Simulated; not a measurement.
# The substitutional impurity Se_F in MgF2 (P4_2/mnm) at charge +1

Wanted: the geometry of Se_F at charge +1 in MgF2 (P4_2/mnm), and the states that it brings. We take a cell of 72 host atoms with 1 F taken out and 1 Se put in.

Program: an electronic-structure code. Level of theory: plane-wave PAW DFT, PBEsol; relaxation and single points of a defect supercell at fixed charge in a uniform background. Results are calculated unless marked as measured.

## Step 1: Starting point

The cell holds 72 atoms: 24 Mg, 47 F and 1 Se. Its edges and angles: a = 9.279 Å, b = 9.279 Å, c = 9.191 Å, α = 90.0°, β = 90.0°, γ = 90.0°. It derives from MgF2 (space group P4_2/mnm). Nearest the centre at fractional (0.402, 0.598, 0.500): Se28 at 0.00 Å, Mg25 at 1.99 Å, Mg62 at 2.00 Å, Mg68 at 2.00 Å, F48 at 2.58 Å, F29 at 2.82 Å, F15 at 2.82 Å, F35 at 2.82 Å. The cell carries charge +1.

As a file:

```xyz
72
Lattice="9.2787 0.0000 0.0000 0.0000 9.2787 0.0000 0.0000 0.0000 9.1909" Properties=species:S:1:pos:R:3 pbc="T T T"
Mg    2.3197    2.3197    1.5318
Mg    0.0000    0.0000    0.0000
F     3.2315    3.2315    0.0000
F     3.7276    0.9118    1.5318
F     1.4079    1.4079    0.0000
F     0.9118    3.7276    1.5318
Mg    2.3197    2.3197    4.5955
Mg    0.0000    0.0000    3.0636
F     3.2315    3.2315    3.0636
F     3.7276    0.9118    4.5955
F     1.4079    1.4079    3.0636
F     0.9118    3.7276    4.5955
Mg    2.3197    2.3197    7.6591
Mg    0.0000    0.0000    6.1273
F     3.2315    3.2315    6.1273
F     3.7276    0.9118    7.6591
F     1.4079    1.4079    6.1273
F     0.9118    3.7276    7.6591
Mg    2.3197    6.9591    1.5318
Mg    0.0000    4.6394    0.0000
F     3.2315    7.8709    0.0000
F     3.7276    5.5512    1.5318
F     1.4079    6.0472    0.0000
F     0.9118    8.3669    1.5318
Mg    2.3197    6.9591    4.5955
Mg    0.0000    4.6394    3.0636
F     3.2315    7.8709    3.0636
Se    3.7276    5.5512    4.5955
F     1.4079    6.0472    3.0636
F     0.9118    8.3669    4.5955
Mg    2.3197    6.9591    7.6591
Mg    0.0000    4.6394    6.1273
F     3.2315    7.8709    6.1273
F     3.7276    5.5512    7.6591
F     1.4079    6.0472    6.1273
F     0.9118    8.3669    7.6591
Mg    6.9591    2.3197    1.5318
Mg    4.6394    0.0000    0.0000
F     7.8709    3.2315    0.0000
F     8.3669    0.9118    1.5318
F     6.0472    1.4079    0.0000
F     5.5512    3.7276    1.5318
Mg    6.9591    2.3197    4.5955
Mg    4.6394    0.0000    3.0636
F     7.8709    3.2315    3.0636
F     8.3669    0.9118    4.5955
F     6.0472    1.4079    3.0636
F     5.5512    3.7276    4.5955
Mg    6.9591    2.3197    7.6591
Mg    4.6394    0.0000    6.1273
F     7.8709    3.2315    6.1273
F     8.3669    0.9118    7.6591
F     6.0472    1.4079    6.1273
F     5.5512    3.7276    7.6591
Mg    6.9591    6.9591    1.5318
Mg    4.6394    4.6394    0.0000
F     7.8709    7.8709    0.0000
F     8.3669    5.5512    1.5318
F     6.0472    6.0472    0.0000
F     5.5512    8.3669    1.5318
Mg    6.9591    6.9591    4.5955
Mg    4.6394    4.6394    3.0636
F     7.8709    7.8709    3.0636
F     8.3669    5.5512    4.5955
F     6.0472    6.0472    3.0636
F     5.5512    8.3669    4.5955
Mg    6.9591    6.9591    7.6591
Mg    4.6394    4.6394    6.1273
F     7.8709    7.8709    6.1273
F     8.3669    5.5512    7.6591
F     6.0472    6.0472    6.1273
F     5.5512    8.3669    7.6591
```

Known beforehand: the electronic dielectric constant, (2.03, 2.03, 2.06), and the static one, (5.73, 5.73, 4.84), from a response run on this crystal (DFPT, PBEsol) at that run's own cell.

The cell's shortest repeat is 9.2 Å.

## Step 2: Geometry, PBEsol

Each atom starts 0.05 Å or so off its site in a random direction: a symmetric start keeps its symmetry, and would miss off-centre moves and Jahn–Teller distortions. Forces are taken at one point at (¼, ¼, ¼). The cell holds 1 electron fewer than the neutral one, with a uniform background that keeps it neutral on the whole.

A first try with fixed occupations did not converge (112 cycles in all, 2.1 min). This run has a Fermi–Dirac width of 0.01 eV.

Contents of qp1.relax_smeared/input.yaml:

```yaml
crystal:
  lattice:
    - [4.63936861, 0.0, 0.0]
    - [0.0, 4.63936861, 0.0]
    - [0.0, 0.0, 3.06364118]
  atoms:
    - { symbol: Mg, position: [0.5, 0.5, 0.5] }
    - { symbol: Mg, position: [0.0, 0.0, 0.0] }
    - { symbol: F, position: [0.69653738, 0.69653738, 0.0] }
    - { symbol: F, position: [0.80346262, 0.19653738, 0.5] }
    - { symbol: F, position: [0.30346262, 0.30346262, 0.0] }
    - { symbol: F, position: [0.19653738, 0.80346262, 0.5] }
  supercell: [2, 2, 3]
  defects: [{ substitution: { at: 27, symbol: Se } }]
total_charge: 1
basis:
  ecutwfc: 420
  xc_grid: 2
hamiltonian:
  xc: pbesol
  pseudopotentials: { kind: paw, paw: { folder: soft_1 }, xc_functional: pbe }
kpoints:
  mp_grid: { grid: [1, 1, 1], shift: [0.25, 0.25, 0.25] }
scf:
  occupations: { method: fermi_dirac, width: 0.01 }
  max_iter: 60
output:
  forces: true
  charged_corrections: { epsilon: [2.03, 2.03, 2.06], static_epsilon: [5.73, 5.73, 4.84] }
relax:
  f_tol: 0.02
  max_steps: 80
  random_displacement: { amplitude: 0.05, seed: 7167 }
checkpoint:
  write: "../qp1.relax_smeared.run"
  compress: false
  write_wavefunctions: true
  write_every: 100000
```

Command:

```sh
> dft run input.yaml --threads 4 --pin off --max-ram 15073MiB --backend cpu --events-out ev --progress --plain --runs-dir out
```

Numbers of over 12 decimals in the logs are rounded to 6 here.

Output:

```text
[... repeated set-up lines and file paths are left out, and long positions are rounded to six places ...]
Engine: dft, aarch64-unknown-linux-gnu
Pseudopotentials: kind: paw
Pseudopotential: Mg, paw, valence charge 10, recommended cutoff 420 eV (normal), soft_1/Mg.paw
Pseudopotential: F, paw, valence charge 7, recommended cutoff 420 eV (normal), soft_1/F.paw
Pseudopotential: Se, paw, valence charge 16, recommended cutoff 420 eV (normal), soft_1/Se.paw
Functional definition: PBEsol
  exchange = pbesol_x
  correlation = pbesol_c
Crystal: 72 atoms, lattice volume = 791.292 Å³
Basis set: ecut = 420 eV, 15483 PW (Γ), exchange–correlation on 128×128×128 points (8 copies of the dense FFT grid, shifted against one another)
Bands: 364, of which v1, the nominal top of the filled ones, is band 292 counted from 1 (291 counted from 0)
Symmetry: 1 space group operations
k-points: 1
Non-local potential: Mg, projectors of the file, l = 0: 3, l = 1: 2, l = 2: 1
Non-local potential: F, projectors of the file, l = 0: 2, l = 1: 2, l = 2: 1
Non-local potential: Se, projectors of the file, l = 0: 2, l = 1: 2, l = 2: 3, l = 3: 1
PAW form: soft (Blöchl's): semilocal exchange-correlation on the pseudo side does not see the compensation charge
PAW frozen core: Mg, regenerated for the run's functional, and the local potential with it (the file was generated under x = pbe(κ = 0.804, μ = 0.219515), c = pbe(β = 0.066725))
PAW frozen core: F, regenerated for the run's functional, and the local potential with it (the file was generated under x = pbe(κ = 0.804, μ = 0.219515), c = pbe(β = 0.066725))
PAW frozen core: Se, regenerated for the run's functional, and the local potential with it (the file was generated under x = pbe(κ = 0.804, μ = 0.219515), c = pbe(β = 0.066725))
PAW one-centre angular grid: Mg, 110 points (default); XC on 64 Gauss nodes
PAW one-centre angular grid: F, 110 points (default); XC on 64 Gauss nodes
PAW one-centre angular grid: Se, 590 points (default); XC on 64 Gauss nodes
Initial density: superposition of atomic densities (chi_scale 0.1, normalization cell, long waves kept (reshape's long-wave potential 0.79 eV rms))
Initial wavefunctions: pseudopotential atomic-orbital guess
Functional: x = pbesol(κ = 0.804, μ = 0.123457), c = pbesol(β = 0.046)
SCF iter   1: F=—  HF=-89089.141077 eV  |F-HF|=—  |Δ(HF+E_count)|=         —  Δρ=1.28e-1  dr2=1.28e2  ethr=3.10e-3  ⟨swp⟩=7.0  Hψ=1549  notcnv=0  defer=20
preconditioner: auto → Resta (q_TF=auto, 2.594 Å⁻¹)  ε∞=3.1  [insulator: Δε(μ)=0.210 eV  Ē_g=17.861 eV  σ=0.010 eV  W_gap=1.00  n_scr=250 (ndim 8)  ℏωp=25.8 eV  f_vac=0.004  D(μ)=0.01/eV (n_scr^D=0)  ε∞_Penn≈3.1]
SCF iter   2: F=—  HF=-89054.577367 eV  |F-HF|=—  |Δ(HF+E_count)|=    3.46e1  Δρ=5.15e-2  dr2=2.14e1  ethr=3.10e-3  ⟨swp⟩=3.0  Hψ=697  notcnv=0  defer=67
SCF iter   3: F=—  HF=-89048.979988 eV  |F-HF|=—  |Δ(HF+E_count)|=    5.60e0  Δρ=1.83e-2  dr2=3.23e0  ethr=3.10e-3  ⟨swp⟩=2.0  Hψ=692  notcnv=0  defer=67
SCF iter   4: F=—  HF=-89048.144166 eV  |F-HF|=—  |Δ(HF+E_count)|=   8.36e-1  Δρ=8.43e-3  dr2=4.81e-1  ethr=5.54e-4  ⟨swp⟩=3.0  Hψ=693  notcnv=0  defer=67
SCF iter   5: F=—  HF=-89048.118865 eV  |F-HF|=—  |Δ(HF+E_count)|=   2.53e-2  Δρ=1.25e-2  dr2=1.10e0  ethr=8.24e-5  ⟨swp⟩=3.0  Hψ=573  notcnv=0  defer=67
SCF iter   6: F=—  HF=-89048.064605 eV  |F-HF|=—  |Δ(HF+E_count)|=   5.43e-2  Δρ=4.49e-3  dr2=1.61e-1  ethr=8.24e-5  ⟨swp⟩=3.0  Hψ=448  notcnv=0  defer=67
SCF iter   7: F=—  HF=-89048.062161 eV  |F-HF|=—  |Δ(HF+E_count)|=   2.44e-3  Δρ=1.92e-3  dr2=3.12e-2  ethr=2.76e-5  ⟨swp⟩=3.0  Hψ=449  notcnv=0  defer=67
SCF iter   8: F=—  HF=-89048.059247 eV  |F-HF|=—  |Δ(HF+E_count)|=   2.91e-3  Δρ=1.31e-3  dr2=1.40e-2  ethr=5.35e-6  ⟨swp⟩=2.0  Hψ=426  notcnv=0  defer=67
SCF iter   9: F=—  HF=-89048.058043 eV  |F-HF|=—  |Δ(HF+E_count)|=   1.20e-3  Δρ=1.29e-3  dr2=1.27e-2  ethr=2.40e-6  ⟨swp⟩=3.0  Hψ=449  notcnv=0  defer=67
SCF iter  10: F=—  HF=-89048.057242 eV  |F-HF|=—  |Δ(HF+E_count)|=   8.01e-4  Δρ=4.71e-4  dr2=1.48e-3  ethr=2.18e-6  ⟨swp⟩=3.0  Hψ=447  notcnv=0  defer=67
SCF iter  11: F=—  HF=-89048.058729 eV  |F-HF|=—  |Δ(HF+E_count)|=   1.49e-3  Δρ=2.79e-4  dr2=5.88e-4  ethr=2.53e-7  ⟨swp⟩=2.0  Hψ=563  notcnv=0  defer=67
SCF iter  12: F=—  HF=-89048.058700 eV  |F-HF|=—  |Δ(HF+E_count)|=   2.90e-5  Δρ=6.79e-5  dr2=3.95e-5  ethr=1.01e-7  ⟨swp⟩=2.0  Hψ=441  notcnv=0  defer=67
SCF iter  13: F=-89048.058696 eV  HF=-89048.058697 eV  |F-HF|=1.17e-6  |Δ(HF+E_count)|=   3.44e-6  Δρ=1.24e-5  dr2=1.60e-6  ethr=1.71e-9  ⟨swp⟩=3.0  Hψ=959  notcnv=0
SCF 1 converged in 13 iterations: F = -89048.058696 eV  dr2 = 1.60e-6
  greatest PAW one-centre occupation: 1.001 electrons in one spin orbital (limit 2), on the Mg atom at site 67 (counted from 0), in its partial waves of l = 1
relax step   1: F+E_penalty+E_count = -89048.05869569 eV  Δ(F+E_penalty+E_count) = +0.000e0 eV  max|allowed force component| = 8.535e0 eV/Å  Δτ_max = 0.0000 Å  (13 SCF iters, dr2 threshold 1.00e-5 eV, accepted)
[... the SCF cycles and remarks between the steps are left out from here to the last step ...]
relax step   2: F+E_penalty+E_count = -89051.93492402 eV  Δ(F+E_penalty+E_count) = -3.876e0 eV  max|allowed force component| = 3.129e0 eV/Å  Δτ_max = 0.1948 Å  (11 SCF iters, dr2 threshold 1.00e-4 eV, accepted)
relax step   3: F+E_penalty+E_count = -89053.51561757 eV  Δ(F+E_penalty+E_count) = -1.581e0 eV  max|allowed force component| = 8.333e-1 eV/Å  Δτ_max = 0.1887 Å  (11 SCF iters, dr2 threshold 1.00e-4 eV, accepted)
relax step   4: F+E_penalty+E_count = -89053.73731594 eV  Δ(F+E_penalty+E_count) = -2.217e-1 eV  max|allowed force component| = 5.743e-1 eV/Å  Δτ_max = 0.2000 Å  (14 SCF iters, dr2 threshold 4.92e-5 eV, accepted)
relax step   5: F+E_penalty+E_count = -89053.87840277 eV  Δ(F+E_penalty+E_count) = -1.411e-1 eV  max|allowed force component| = 2.084e-1 eV/Å  Δτ_max = 0.1333 Å  (16 SCF iters, dr2 threshold 2.34e-5 eV, accepted)
relax step   6: F+E_penalty+E_count = -89053.90246768 eV  Δ(F+E_penalty+E_count) = -2.406e-2 eV  max|allowed force component| = 1.118e-1 eV/Å  Δτ_max = 0.0611 Å  (13 SCF iters, dr2 threshold 5.72e-6 eV, accepted)
relax step   7: F+E_penalty+E_count = -89053.94044620 eV  Δ(F+E_penalty+E_count) = -3.798e-2 eV  max|allowed force component| = 2.542e-1 eV/Å  Δτ_max = 0.1582 Å  (10 SCF iters, dr2 threshold 1.65e-6 eV, accepted)
relax step   8: F+E_penalty+E_count = -89053.93678032 eV  Δ(F+E_penalty+E_count) = +3.666e-3 eV  max|allowed force component| = 6.339e-1 eV/Å  Δτ_max = 0.1789 Å  (7 SCF iters, dr2 threshold 1.86e-5 eV, rejected (line search))
relax step   9: F+E_penalty+E_count = -89054.02401234 eV  Δ(F+E_penalty+E_count) = -8.357e-2 eV  max|allowed force component| = 3.067e-1 eV/Å  Δτ_max = 0.0863 Å  (10 SCF iters, accepted)
relax step  10: F+E_penalty+E_count = -89054.12236773 eV  Δ(F+E_penalty+E_count) = -9.836e-2 eV  max|allowed force component| = 3.910e-1 eV/Å  Δτ_max = 0.0970 Å  (6 SCF iters, dr2 threshold 9.41e-5 eV, accepted)
relax step  11: F+E_penalty+E_count = -89054.23500786 eV  Δ(F+E_penalty+E_count) = -1.126e-1 eV  max|allowed force component| = 2.883e-1 eV/Å  Δτ_max = 0.1456 Å  (6 SCF iters, dr2 threshold 1.00e-4 eV, accepted)
relax step  12: F+E_penalty+E_count = -89054.25023830 eV  Δ(F+E_penalty+E_count) = -1.523e-2 eV  max|allowed force component| = 1.308e0 eV/Å  Δτ_max = 0.1931 Å  (6 SCF iters, dr2 threshold 4.52e-5 eV, accepted)
relax step  13: F+E_penalty+E_count = -89054.11017164 eV  Δ(F+E_penalty+E_count) = +1.401e-1 eV  max|allowed force component| = 1.076e0 eV/Å  Δτ_max = 0.2000 Å  (7 SCF iters, dr2 threshold 1.00e-4 eV, rejected (line search))
relax step  14: F+E_penalty+E_count = -89054.34645627 eV  Δ(F+E_penalty+E_count) = -9.622e-2 eV  max|allowed force component| = 4.960e-1 eV/Å  Δτ_max = 0.1000 Å  (9 SCF iters, accepted)
relax step  15: F+E_penalty+E_count = -89054.35210587 eV  Δ(F+E_penalty+E_count) = -5.650e-3 eV  max|allowed force component| = 1.506e-1 eV/Å  Δτ_max = 0.1000 Å  (5 SCF iters, dr2 threshold 3.54e-5 eV, accepted)
relax step  16: F+E_penalty+E_count = -89054.34890866 eV  Δ(F+E_penalty+E_count) = +3.197e-3 eV  max|allowed force component| = 1.650e-1 eV/Å  Δτ_max = 0.1500 Å  (8 SCF iters, dr2 threshold 2.09e-6 eV, rejected (line search))
relax step  17: F+E_penalty+E_count = -89054.37488162 eV  Δ(F+E_penalty+E_count) = -2.278e-2 eV  max|allowed force component| = 4.708e-2 eV/Å  Δτ_max = 0.0691 Å  (9 SCF iters, accepted)
relax step  18: F+E_penalty+E_count = -89054.37511181 eV  Δ(F+E_penalty+E_count) = -2.302e-4 eV  max|allowed force component| = 8.361e-2 eV/Å  Δτ_max = 0.0153 Å  (7 SCF iters, accepted)
relax step  19: F+E_penalty+E_count = -89054.37577323 eV  Δ(F+E_penalty+E_count) = -6.614e-4 eV  max|allowed force component| = 1.077e-2 eV/Å  Δτ_max = 0.0076 Å  (5 SCF iters, dr2 threshold 6.83e-7 eV, accepted)
iter 1 solved again at ethr=3.67e-11 eV; its pass at ethr=3.10e-3 eV (dr2=2.14e-7 eV) is discarded
SCF iter   1: F=—  HF=-89054.375922 eV  |F-HF|=—  |Δ(HF+E_count)|=         —  Δρ=7.46e-6  dr2=2.16e-7  ethr=3.67e-11  ⟨swp⟩=1.0  Hψ=1011  notcnv=0  defer=67
SCF iter   2: F=—  HF=-89054.375773 eV  |F-HF|=—  |Δ(HF+E_count)|=   1.49e-4  Δρ=3.11e-6  dr2=4.74e-8  ethr=1.71e-11  ⟨swp⟩=3.0  Hψ=1321  notcnv=0
SCF iter   3: F=-89054.375773 eV  HF=-89054.375773 eV  |F-HF|=7.90e-9  |Δ(HF+E_count)|=   1.99e-8  Δρ=1.64e-6  dr2=1.48e-8  ethr=8.11e-12  ⟨swp⟩=2.0  Hψ=1025  notcnv=0
SCF 20 converged in 3 iterations: F = -89054.375773 eV  dr2 = 1.48e-8
relax step  20: F+E_penalty+E_count = -89054.37577330 eV  Δ(F+E_penalty+E_count) = -6.972e-8 eV  max|allowed force component| = 1.089e-2 eV/Å  Δτ_max = 0.0000 Å  (3 SCF iters, accepted)
NSCF: frozen V_eff on 1 k-points
the band table was solved once a step of the walk had ended and its energy, with any forces and stress, was formed, with the checks that follow a solve (1283 applications of the Hamiltonian). They found nothing against the state; [...]
SCF converged after 3 iterations
Free energy (F): -89054.375773 eV
Harris-Foulkes:  -89054.375773 eV  (|F-HF|=7.90e-9)
Internal energy: -89054.375773 eV  (E = F + TS)
E sigma→0 (E₀):  -89054.375773 eV
Fermi energy:    5.678407 eV
--- Per-component energies (eV) ---
  E_band       = -10121.328478
  E_kinetic    = 11161.395040
  E_local      = -68002.089125  (includes V_loc(G=0)·N_el)
  E_nonlocal   = 8446.524014
  E_hartree    = 24223.284371
  E_xc         = -4312.180162
  E_vxc        = -5551.086714  (∫ρ·V_xc dr)
  E_paw        = -18359.551285  (= ΣΔE_a)
  E_vpaw       = -4622.671470  (= ΣTr[D̂ρ^β])
  E_aug_tail   = 0.028563  (compensation charges beyond the density's cutoff)
  E_ewald      = -42216.203141
  E_core_change = 4.415953  (= ΣΔE_core)
  E_smearing   = -0.000000  (= −TS)
  E_closure    = -0.000000  (closes the sum)
  E_deformation_potential = 13.125170  (in the stress; not in F)
  Σ components = -89054.375773   (vs F -89054.375773, Δ=0.00e0)
--- Forces (eV/Å), atoms counted from 1 ---
  atom   1  Mg    -0.00287471    -0.00172114    -0.00138638
  atom   2  Mg    -0.00072403    -0.00015645    -0.00046349
  [... 12 atoms left out ...]
  atom  15  F     -0.00139421    -0.00291880     0.00227123
  [... 9 atoms left out ...]
  atom  25  Mg    -0.00181910     0.00735243    -0.00175895
  [... 2 atoms left out ...]
  atom  28  Se    -0.00894635     0.01088546     0.00290919
  atom  29  F      0.00336972     0.00165002     0.00251394
  [... 3 atoms left out ...]
  atom  33  F     -0.00034767    -0.00083562    -0.00113378
  [... 1 atom left out ...]
  atom  35  F      0.00118682     0.00090104    -0.00125645
  [... 12 atoms left out ...]
  atom  48  F      0.00128870    -0.00094496    -0.00106888
  [... 13 atoms left out ...]
  atom  62  Mg     0.00761085     0.00060280    -0.00612899
  [... 5 atoms left out ...]
  atom  68  Mg     0.00573827    -0.00288386     0.00707208
  [... 2 atoms left out ...]
  atom  71  F     -0.00056269     0.00137037     0.00102316
  [... 1 atom left out ...]
  max |Σ_I F_I| component: 2.22e-5 eV/Å
--- Charged-cell corrections in eV (Makov–Payne, q = +1.000 e, ε = [5.730, 5.730, 4.840]) ---
  F (periodic)     = -89054.375773  (uncorrected; the corrections below are reported, never added to it)
  E_corr1          = +0.406973  (monopole, q²α_M/2ε̄L, of the cell on which ε is isotropic)
  F Makov-Payne    = -89053.968801  (F + E_corr1; no measured alignment; for a localised charge, not one spread in a band: unchecked)
  no potential alignment in this run, which stands beside a crystal: run the host's input off dft write-host-input, and read the two finished runs by dft place-levels (neither reads a slab, a wire or a sheet, whose cell leaves a vacuum)
--- Band table (eV) ---
  k-point 0: bands = ["-68.3302", "-68.3167", "-68.2052", "-68.0287", [... 356 left out ...] "18.0189", "18.0563", "18.0705", "18.1108"]
--- Relaxed structure (20 steps of the walk, 17 accepted, 0 SCFs on fresh bases) ---
  F+E_penalty+E_count = -89054.37577330 eV   max|allowed force component| = 1.089e-2 eV/Å
  atoms:
    - { symbol: Mg, position: [0.242790, 0.246150, 0.156171] }
    - { symbol: Mg, position: [0.005368, -0.004664, -0.003635] }
    [... 12 atoms left out ...]
    - { symbol: F, position: [0.365893, 0.327854, 0.675357] }
    [... 9 atoms left out ...]
    - { symbol: Mg, position: [0.200594, 0.772521, 0.488190] }
    [... 2 atoms left out ...]
    - { symbol: Se, position: [0.373519, 0.583257, 0.500927] }
    - { symbol: F, position: [0.126354, 0.665645, 0.320116] }
    [... 3 atoms left out ...]
    - { symbol: F, position: [0.352497, 0.823914, 0.644274] }
    [... 1 atom left out ...]
    - { symbol: F, position: [0.121619, 0.673240, 0.667317] }
    [... 12 atoms left out ...]
    - { symbol: F, position: [0.613217, 0.398024, 0.495229] }
    [... 13 atoms left out ...]
    - { symbol: Mg, position: [0.547319, 0.501408, 0.317487] }
    [... 5 atoms left out ...]
    - { symbol: Mg, position: [0.529137, 0.473161, 0.682911] }
    [... 2 atoms left out ...]
    - { symbol: F, position: [0.656102, 0.646548, 0.664760] }
    [... 1 atom left out ...]
```

The job ended after 5.4 min (4 threads of Arm Neoverse V1, shared host; peak memory 1.9 GiB; 20 min of CPU time).

Step by step:

```csv
step,energy less that of the first step (eV),largest force component (eV/Å)
1,0.0000,8.5347
2,-3.8762,3.1290
3,-5.4569,0.8333
4,-5.6786,0.5743
5,-5.8197,0.2084
6,-5.8438,0.1118
7,-5.8818,0.2542
8,-5.8781,0.6339
9,-5.9653,0.3067
10,-6.0637,0.3910
11,-6.1763,0.2883
12,-6.1915,1.3082
13,-6.0515,1.0759
14,-6.2878,0.4960
15,-6.2934,0.1506
16,-6.2902,0.1650
17,-6.3162,0.0471
18,-6.3164,0.0836
19,-6.3171,0.0108
20,-6.3171,0.0109
```

Relaxation steps 8, 13, 16 were tried and not accepted.

The atoms that moved most (Å, from the sites as typed, ahead of the random displacement, the mean shift of all atoms taken out):

```csv
atom,dx,dy,dz,length
F9,-0.006,0.519,0.483,0.709
Mg25,-0.458,0.203,-0.102,0.511
Mg62,0.440,0.007,-0.139,0.461
Mg68,0.271,-0.255,0.156,0.403
F35,-0.279,0.194,0.013,0.340
F30,-0.052,0.306,-0.002,0.310
F33,0.040,-0.232,-0.199,0.308
Se28,-0.261,-0.145,0.015,0.299
```

The largest force component ends at 0.0109 eV/Å, within the tolerance of 0.02 eV/Å. The energy fell by 6.32 eV, counted from the randomly displaced start.

Neighbours of Se28 at the end:

```csv
atom,distance (Å)
F9,1.983
Mg25,2.382
Mg68,2.434
Mg62,2.454
F33,2.600
F48,2.811
F15,2.862
F35,2.915
F29,2.934
```

Among the atoms that came to bonding distance: F9–Se28 1.98 Å (from 2.82).

(Continued in part 2 of 2.)

[Logs are printed without paths, hosts, clocks, repeated set-up lines and the standing remarks that a program may print on its own settings, such as how far it seeks lower states.]

[Hosts, paths, dates, database ids (printed as entryN), source tags and the programs' standing remarks are cut or masked in the printed files.]

[A defect's name tells the site on which it was built; relaxed atoms can leave that site.]

[For some hosts the program warned that the k-mesh of the response run may be too coarse for force constants and the static dielectric constant; such warnings are not shown here.]
